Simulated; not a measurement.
# V_O-H in LuVO4 (I4_1/amd), charge 0, part 2 of 2

One charge state (0) of a complex in LuVO4 (I4_1/amd), run in a cell of 24 host atoms with 1 O taken out and 1 H put in.

Plane-wave PAW DFT, r2SCAN; relaxation and single points of a defect supercell.

So far. Step 2 (Relaxing the atoms, r2SCAN): Neighbours of the added atoms: H24: V7 1.72, Lu1 2.39, Lu4 2.40 Å.

### 3. Levels and charges at this geometry

Level of this step: plane-wave PAW DFT, r2SCAN; single point of a neutral defect supercell on the structure relaxed with r2SCAN; PAW set soft_1.

Defect states can disperse in a cell of this size, so the energy is taken again at a 2×2×2 shifted mesh, on the relaxed structure. This run also reports how far each state near the gap is spread, and the spin density at the nuclei.

The sampling is now a 2×2×2 shifted mesh.

Contents of q0_M1.point/input.yaml:

```yaml
crystal:
  checkpoint: "../q0_M1.relax.run"
  host: checkpoint
basis:
  ecutwfc: 500
  xc_grid: 2
hamiltonian:
  xc: r2scan
  pseudopotentials: { kind: paw, paw: { folder: soft_1 } }
kpoints:
  mp_grid: { grid: [2, 2, 2], shift: [0.5, 0.5, 0.5] }
magnetization:
  spin_polarized: true
  initial_magnetization: 1
  spin_locking: { lock_magnetization: hard }
scf:
  occupations: { method: fermi_dirac, width: 0.01 }
  max_iter: 100
output:
  forces: true
  eigenvalues: true
  charged_corrections:
    epsilon: [4.18, 4.18, 5.02]
    static_epsilon: [10.08, 10.08, 17.57]
    defect_position: [0.813122, 0.5, 0.574667]
  eigenstates: { localisation: true }
  populations: true
  efg: {}
  band_densities: [{ bands: [v1, v1] }, { bands: [c1, c1] }]
  write_density: true
  write_potential: true
  volumetric_format: npy
  elf: true
checkpoint:
  read: "../q0_M1.relax.run"
  write: "../q0_M1.point.run"
  compress: false
  write_wavefunctions: false
  write_every: 100000
```

Started as:

```bash
> dft run input.yaml --threads 8 --pin off --max-ram 15073MiB --backend cpu --events-out ev --progress --plain --runs-dir out
```

Numbers of over 12 decimals in the logs are rounded to 6 here.

The program printed:

```text
[...]
crystal.checkpoint: the structure is that of <dir>, a `relax` run, at its step 21: its result, under r2scan at a charge of 0 e; 24 atoms read, 0 with a starting moment; crystal.structure_sha256 for this input is
Lu: projections on atomic orbitals take those of the free atom [Kr 4d10] 4f14 5s2 5p6 5d1 6s2, of charge +0.00 (hamiltonian.pseudopotentials.projection_atoms); the dataset's partial waves leave at most 4.6e-5 of an orbital's norm unspanned inside its sphere
Lu: output.efg is read without spin–orbit coupling, which moves field gradients at and beside such atoms by some per cent and up to a factor of two; PAW files take it under magnetization.noncollinear and magnetization.spin_orbit
[...]
Crystal: 24 atoms, lattice volume = 305.843 Å³
Basis set: ecut = 500 eV, 7771 PW (Γ), exchange–correlation on 108×108×96 points (8 copies of the dense FFT grid, shifted against one another)
Bands: 147, of which v1, the nominal top of the filled ones, is band 122 counted from 1 (121 counted from 0)
Symmetry: 1 space group operations
[...]
k-points: 4 of 8 (time reversal used)
[...]
Stability of the state it starts from, as read at its close in the collinear treatment: not read, because the mixer in use, unlike msr1, does not test its closes by its own steps (another_mixer); its run was given moments
Starting moments: Σ|m| = 1 μB on 24 of 24 sites; this step starts from the density that it was given
[...]
SCF iter   9: F=-79224.331278 eV  HF=-79224.331278 eV  |F-HF|=4.04e-8  |Δ(HF+E_count)|=   1.61e-7  Δρ=4.05e-6 (↑4.05e-6 ↓3.79e-6)  dr2=9.23e-8  dr2_τ=1.51e-9  dr2_m=4.77e-10  M=1.000 μB ∫|m|=1.207 μB  ethr=4.12e-11  ⟨swp⟩=7.1  Hψ=9089  notcnv=0
SCF 1 converged in 9 iterations: F = -79224.331278 eV  dr2 = 9.23e-8
[...]
this state was not tested for a lower state beside it, because the mixer in use, unlike msr1, does not test its closes by its own steps (another_mixer; see scf.mixing.algorithm and scf.lower_state_search)
SCF converged after 9 iterations
Magnetization: 1.0000 μB (122.0000 up, 121.0000 down)
Absolute magnetization: 1.2085 μB (∫|ρ↑−ρ↓|, with the PAW one-centre terms)
[...]
Per-site moments (μB) at R_I (Å): [(0.00857036, 0.922422), (8.241979716824218e-5, 0.923408), (0.00180674, 0.913589), [... 21 left out ...]
Free energy (F): -79224.331278 eV
[...]
Internal energy: -79224.331278 eV  (E = F + TS)
E sigma→0 (E₀):  -79224.331278 eV
Fermi energy:    10.566624 (↑ 10.566625, ↓ 9.175588) eV
[...]
--- Forces (eV/Å), atoms counted from 1 ---
  atom   1  Lu     0.00324149     0.02339493     0.04778417
  atom   2  Lu    -0.01811504     0.01727557    -0.00026728
  [... 1 atom left out ...]
  atom   4  Lu     0.01535692    -0.01271315    -0.03039012
  [... 2 atoms left out ...]
  atom   7  V      0.02212336     0.03361907     0.00273361
  [... 1 atom left out ...]
  atom   9  O     -0.02908943    -0.00019266     0.00149007
  [... 2 atoms left out ...]
  atom  12  O      0.01183656     0.02177892     0.04747662
  [... 1 atom left out ...]
  atom  14  O     -0.00001639     0.00453398    -0.03986963
  [... 1 atom left out ...]
  atom  16  O      0.01848624    -0.01415162     0.00323157
  [... 4 atoms left out ...]
  atom  21  O      0.00979797     0.00502142    -0.04184361
  atom  22  O     -0.00627424    -0.01241871    -0.00043604
  [... 1 atom left out ...]
  atom  24  H     -0.01051791    -0.01461505    -0.01763859
  max |Σ_I F_I| component: 3.72e-3 eV/Å
--- PAW observables at the nuclei: V_zz in 10²¹ V/m², potentials from the cell's mean, atoms counted from 1 ---
  atom   1  Lu V_zz =   +14.933517   η = 0.6265   by run symmetry: allowed
            electrostatic potential = -13871.166119 V   contact ρ = 7981562.576141 e/Å³   contact ρ_s (e/Å³): all electrons -0.227192, valence -0.231383
  [... 4 lines on atoms farther from the defect left out ...]
  atom   4  Lu V_zz =   +13.718573   η = 0.8895   by run symmetry: allowed
[...]
atom   7  V  V_zz =   -12.187106   η = 0.3647   by run symmetry: allowed
[...]
atom   9  O  V_zz =    +2.728972   η = 0.3146   by run symmetry: allowed
[...]
atom  12  O  V_zz =    +1.904272   η = 0.8143   by run symmetry: allowed
[...]
atom  14  O  V_zz =    +1.899615   η = 0.8589   by run symmetry: allowed
[...]
atom  16  O  V_zz =    -1.445443   η = 0.7005   by run symmetry: allowed
[...]
atom  21  O  V_zz =    +2.220763   η = 0.8506   by run symmetry: allowed
[...]
atom  22  O  V_zz =    -1.319955   η = 0.5769   by run symmetry: allowed
[...]
atom  24  H  V_zz =    +0.812334   η = 0.2479   by run symmetry: allowed
[...]
--- Band table (eV; the first three rows and the last of 8) ---
[...]
[... further k-points left out ...]
--- Löwdin populations: 24 sites ---
  site symbol       q [e]    m [muB]
     0     Lu     23.9176     0.0298
     1     Lu     23.8644     0.0003
  [... 1 atom left out ...]
     3     Lu     23.8732     0.0034
  [... 2 atoms left out ...]
     6      V     11.6339     0.9541
  [... 1 atom left out ...]
     8      O      6.6885     0.0497
  [... 2 atoms left out ...]
    11      O      6.6345     0.0022
  [... 1 atom left out ...]
    13      O      6.6333     0.0020
  [... 1 atom left out ...]
    15      O      6.6341    -0.0333
  [... 4 atoms left out ...]
    20      O      6.6431     0.0047
    21      O      6.6378    -0.0305
  [... 1 atom left out ...]
    23      H      1.2938    -0.0127
  spilling = 0.002681 (of n_electrons = 243.000000)
--- Band densities, each state counted as filled ---
  window                                       electrons  max residual (eV)  cut levels
  bands: [v1, v1]                    1.000000 + 1.000000             4.3e-5           0
  bands: [c1, c1]                    1.000000 + 1.000000             7.3e-5           0
```

Wall time 29 s (8 threads of Arm Neoverse V1, shared host); peak memory 2.4 GiB.

Under r2SCAN at a 2×2×2 shifted mesh the largest force component on this structure is 0.05 eV/Å.

States next to the filling edge at the first k-point, on the run's own zero (eigenstates.tsv). The participation number counts the atoms that a state is spread over, of 24; bands count from 0.

```
spin  band  energy (eV)  occupation  participation  largest share on  share
down   115        6.848        1.00           13.7               O17   0.13
down   116        6.933        1.00           15.5               O20   0.12
down   117        6.966        1.00           15.2                O9   0.11
down   118        7.050        1.00           17.7               O22   0.09
down   119        7.111        1.00           16.4               O14   0.09
down   120        7.273        1.00            6.4                O9   0.35
down   121       11.072        0.00            6.2                V6   0.30
down   122       11.258        0.00            2.9                V6   0.57
down   123       11.373        0.00            4.3                V8   0.44
down   124       11.430        0.00            5.9                V6   0.32
down   125       11.477        0.00            3.6                V5   0.49
  up   116        6.914        1.00           17.4               O21   0.10
  up   117        6.941        1.00           15.4               O23   0.11
  up   118        7.040        1.00           17.1               O22   0.12
  up   119        7.078        1.00           14.2               O13   0.12
  up   120        7.271        1.00            6.6                O9   0.34
  up   121       10.145        1.00            2.3                V7   0.64
  up   122       10.987        0.00            7.5                V7   0.23
  up   123       11.250        0.00            2.8                V6   0.58
  up   124       11.317        0.00            5.3                V7   0.32
  up   125       11.375        0.00            4.3                V8   0.45
  up   126       11.447        0.00            7.0                V8   0.26
```

Under r2SCAN at the first k-point of a 2×2×2 shifted mesh, the highest filled state is spin up, spread over 2 of 24 atoms, and the lowest empty one, 0.84 eV above it, is spin up, spread over 7 of 24 atoms.

Valence electrons by atom (Löwdin), nearest atoms first, with the excess over far atoms of the same element, which can also hold differences between inequivalent host sites (the log counts sites from 0):

```
atom  distance from the centre (Å)  electrons  excess
 H24                          0.07      1.294       -
  V7                          1.73     11.634   0.177
 Lu4                          2.36     23.873   0.003
 Lu1                          2.46     23.918   0.047
 O21                          2.53      6.643   0.016
  O9                          2.58      6.689   0.061
 O16                          2.87      6.634   0.007
 O22                          2.88      6.638   0.011
```

The largest moments in the atoms' spheres: V7 0.62, O9 0.05, O16 -0.03, O22 -0.03, Lu1 0.01, V6 0.00 μB.

Contact couplings A = (2/3) μ0 ge μB gN μN ρs / (2S h), for each element's most abundant magnetic isotope:

```
atom  isotope  distance from the centre (Å)  contact spin density (e/Å³)  A (MHz)
  V7      51V                          1.73                        0.524     91.5
 H24       1H                          0.07                      -0.0451    -29.9
 Lu3    175Lu                          4.59                        0.391     29.5
 Lu4    175Lu                          2.36                        0.360     27.2
 Lu1    175Lu                          2.46                       -0.227    -17.2
  O9      17O                          2.58                       0.0736     -6.6
 O16      17O                          2.87                      -0.0682      6.1
 O22      17O                          2.88                      -0.0637      5.7
 O18      17O                          4.30                       0.0260     -2.3
  V6      51V                          3.38                      -0.0126     -2.2
```

Spin density in the ac plane at fractional y = 0.500, through the centre, with atoms of Lu and V and O and H within 0.45 Å of it.

Values in units of 1e-1 e/Å³, 9 rows by 16 columns, each cell a mean:
```
 1.0  0.1  0.0  0.0  0.0  0.0  0.0  0.0  0.1  0.0  0.0  0.0  0.1  0.1  0.0  0.5
 8.3  2.6  0.8  0.1  0.0  0.0  0.0  0.0  0.0  0.0  0.0  0.1  0.2  0.7  2.1  5.0
 7.6  3.5  0.8  0.0  0.0  0.0  0.0  0.0  0.0  0.0  0.0  0.0  0.2  0.7  2.4  5.4
 1.5  0.1  0.2  1.1  0.5  0.1  0.0  0.0  0.0  0.0  0.0  0.0 -0.1 -0.1  0.1  1.2
 0.0  0.1  0.9  0.4  0.0  0.0  0.0  0.0  0.0  0.0  0.0  0.0 -0.1  0.0  0.1  0.2
 0.0  0.1  0.2  0.1  0.0  0.0  0.0  0.0  0.0  0.0  0.0  0.0  0.0  0.0  0.1  0.1
 0.0  0.0  0.0  0.0  0.0  0.0  0.0  0.0  0.0  0.0  0.1  0.0  0.0  0.0  0.0  0.0
 0.0  0.1  0.0  0.0  0.0  0.1  0.0  0.0  0.0  0.0  0.0  0.1  0.0  0.0  0.1  0.1
 0.0  0.0  0.0  0.0  0.0  0.0  0.0  0.0  0.1  0.0  0.0  0.0  0.0  0.0  0.0  0.0
```
Columns run along a (7.0 Å), rows up along c (6.2 Å). Atoms in or near the plane, at fractional coordinates: Lu at (0.01, 0.25), Lu at (0.48, 0.50), V at (0.51, 0.00), V at (0.00, 0.76), O at (0.18, 0.55), O at (0.32, 0.16), O at (0.69, 0.19), H at (0.82, 0.57).

Valence density in the ac plane at fractional y = 0.500, through the centre, with atoms of Lu and V and O and H within 0.45 Å of it. It is the smooth field of the valence electrons, not physical close to the nuclei.

Ten steps, logarithmic in the rise over the least value, from '_' (0 e/Å³) to '@' (43 e/Å³), each cell a mean:
```
________________--++##**--______________
::..____________..--==--..____________::
++==..____________......____________--++
##**--____________________________..==##
##++--....________________________..==**
++--::--::..____..::::..________....::==
..::==++++--....==++++--..____..::::....
__::==****==::--**%%%%**::____..--::..__
__..--====::..--##@@@@**--______....____
......::::..__::++####==..____________..
==--::..______..::----::..__________..--
%%##==..__..........__....::::..__..==##
@@%%++....--==--::..__..--++++--....++%%
%%##==..::==**++--......==++**==::..==##
++==::..::==**++--::::::--++++--..__::==
....____..--==----++**++--::::..______..
__________......--**##**==..____________
```
Columns run along a (7.0 Å), rows up along c (6.2 Å). Atoms in or near the plane, at fractional coordinates: Lu at (0.01, 0.25), Lu at (0.48, 0.50), V at (0.51, 0.00), V at (0.00, 0.76), O at (0.18, 0.55), O at (0.32, 0.16), O at (0.69, 0.19), H at (0.82, 0.57).

ELF of down spins in the ac plane at fractional y = 0.500, through the centre, with atoms of Lu and V and O and H within 0.45 Å of it. It is the smooth field of the valence electrons, not physical close to the nuclei.

Ten even steps from '0' (0.13 × 1e-1) to '9' (9.98 × 1e-1), each cell a mean:
```
00000120377740000000
11000000134310000001
65200000000000000046
77301100000000000157
76235410000000164247
43477620132100599634
14766732687620799961
26745834888841699982
15777724877850389961
11466413788730024311
75211001355212310036
88511454210157762168
78724777621477784278
88616756731475485168
76217746622266685136
21016777446435763001
00002663366642430000
```
Columns run along a (7.0 Å), rows up along c (6.2 Å). Atoms in or near the plane, at fractional coordinates: Lu at (0.01, 0.25), Lu at (0.48, 0.50), V at (0.51, 0.00), V at (0.00, 0.76), O at (0.18, 0.55), O at (0.32, 0.16), O at (0.69, 0.19), H at (0.82, 0.57).

### 4. A series in k-mesh

Contents of q0_M1.s0/input.yaml:

```yaml
crystal:
  checkpoint: "../q0_M1.relax.run"
  host: checkpoint
basis:
  ecutwfc: 500
  xc_grid: 2
hamiltonian:
  xc: r2scan
  pseudopotentials: { kind: paw, paw: { folder: soft_1 } }
kpoints:
  mp_grid: { grid: [1, 1, 1] }
magnetization:
  spin_polarized: true
  initial_magnetization: 1
  spin_locking: { lock_magnetization: hard }
scf:
  occupations: { method: fermi_dirac, width: 0.01 }
  max_iter: 100
output:
  forces: true
  eigenvalues: true
  charged_corrections:
    epsilon: [4.18, 4.18, 5.02]
    static_epsilon: [10.08, 10.08, 17.57]
    defect_position: [0.813122, 0.5, 0.574667]
checkpoint:
  read: "../q0_M1.relax.run"
  write: "../q0_M1.s0.run"
  compress: false
  write_wavefunctions: false
  write_every: 100000
```

Single points on the same structure, on Arm Neoverse V1, shared host:

```
          setting  threads  energy less the last (eV)  largest force (eV/Å)  SCF cycles   time  peak memory (GiB)
      1x1x1 Gamma        8                     0.1798                 0.609          12  5.9 s               0.81
1x1x1 zone corner        8                    -0.2560                 0.597          12  5.8 s                1.0
      2x2x2 Gamma        8                     0.0037                 0.054           9   21 s                2.6
    2x2x2 shifted        8                    -0.0033                 0.050           9   23 s                2.3
      3x3x3 Gamma        8                     0.0000                 0.052           9   68 s                3.0
```

From the caveats of place-levels on the r2SCAN run of this state at a 2×2×2 shifted mesh, each cut to its opening words:

- charge 0 (1 μB): its displacements don't fall off away from the defect: farther atoms stand 0.033 Å off the host's places
- charge 0 (1 μB): flagged: stability check not made

### 5. Results

- charge: 0
- total moment: 1.00 μB, locked in the input
- energy gained in the first finished relaxation of this state as set up: 0.86 eV, from the start as set up
- largest displacement from the places given at the start: 0.16 Å
- atoms nearest to the centre: H 0.07, V 1.73, Lu 2.36, Lu 2.46, O 2.53, O 2.58 Å
- highest filled state at the first k-point: spin up, spread over 2 of 24 atoms
- lowest empty state at the first k-point: 0.84 eV above it, spin up, spread over 7 of 24 atoms
- largest moment in an atom's sphere: 0.62 μB on V7
- largest contact hyperfine coupling: 91 MHz (51V, V7)

**Reading.** At charge 0 the cell relaxes by 0.86 eV from its start (a figure that depends in part on that start) in its first finished relaxation; after the last one (r2SCAN) atoms stand up to 0.16 Å from the places given at the start; at the first k-point the highest filled state is spread over 2 of 24 atoms and the lowest empty one lies 0.84 eV above it. place-levels (r2SCAN) holds charge 0 at 1 μB, and puts (+1/0) at 2.70 eV above the valence top, with a gap of 3.34 eV. The energy fell by 0.864 eV from the randomly displaced start; against the sites as typed, O9 ends farthest off, by 0.16 Å, once the mean shift is taken out. What this leaves open: the images are only 6.2 Å apart; r2SCAN makes the gap too small and tends to spread out bound carriers; spin–orbit coupling, which can matter with heavy atoms, is left out.

[Logs are printed without paths, hosts, clocks, repeated set-up lines and the standing remarks that a program may print on its own settings, such as how far it seeks lower states.]

[Hosts, paths, dates, database ids (printed as entryN), source tags and the programs' standing remarks are cut or masked in the printed files.]

[A defect's name tells the site on which it was built; relaxed atoms can leave that site.]

[For some hosts the program warned that the k-mesh of the response run may be too coarse for force constants and the static dielectric constant; such warnings are not shown here.]
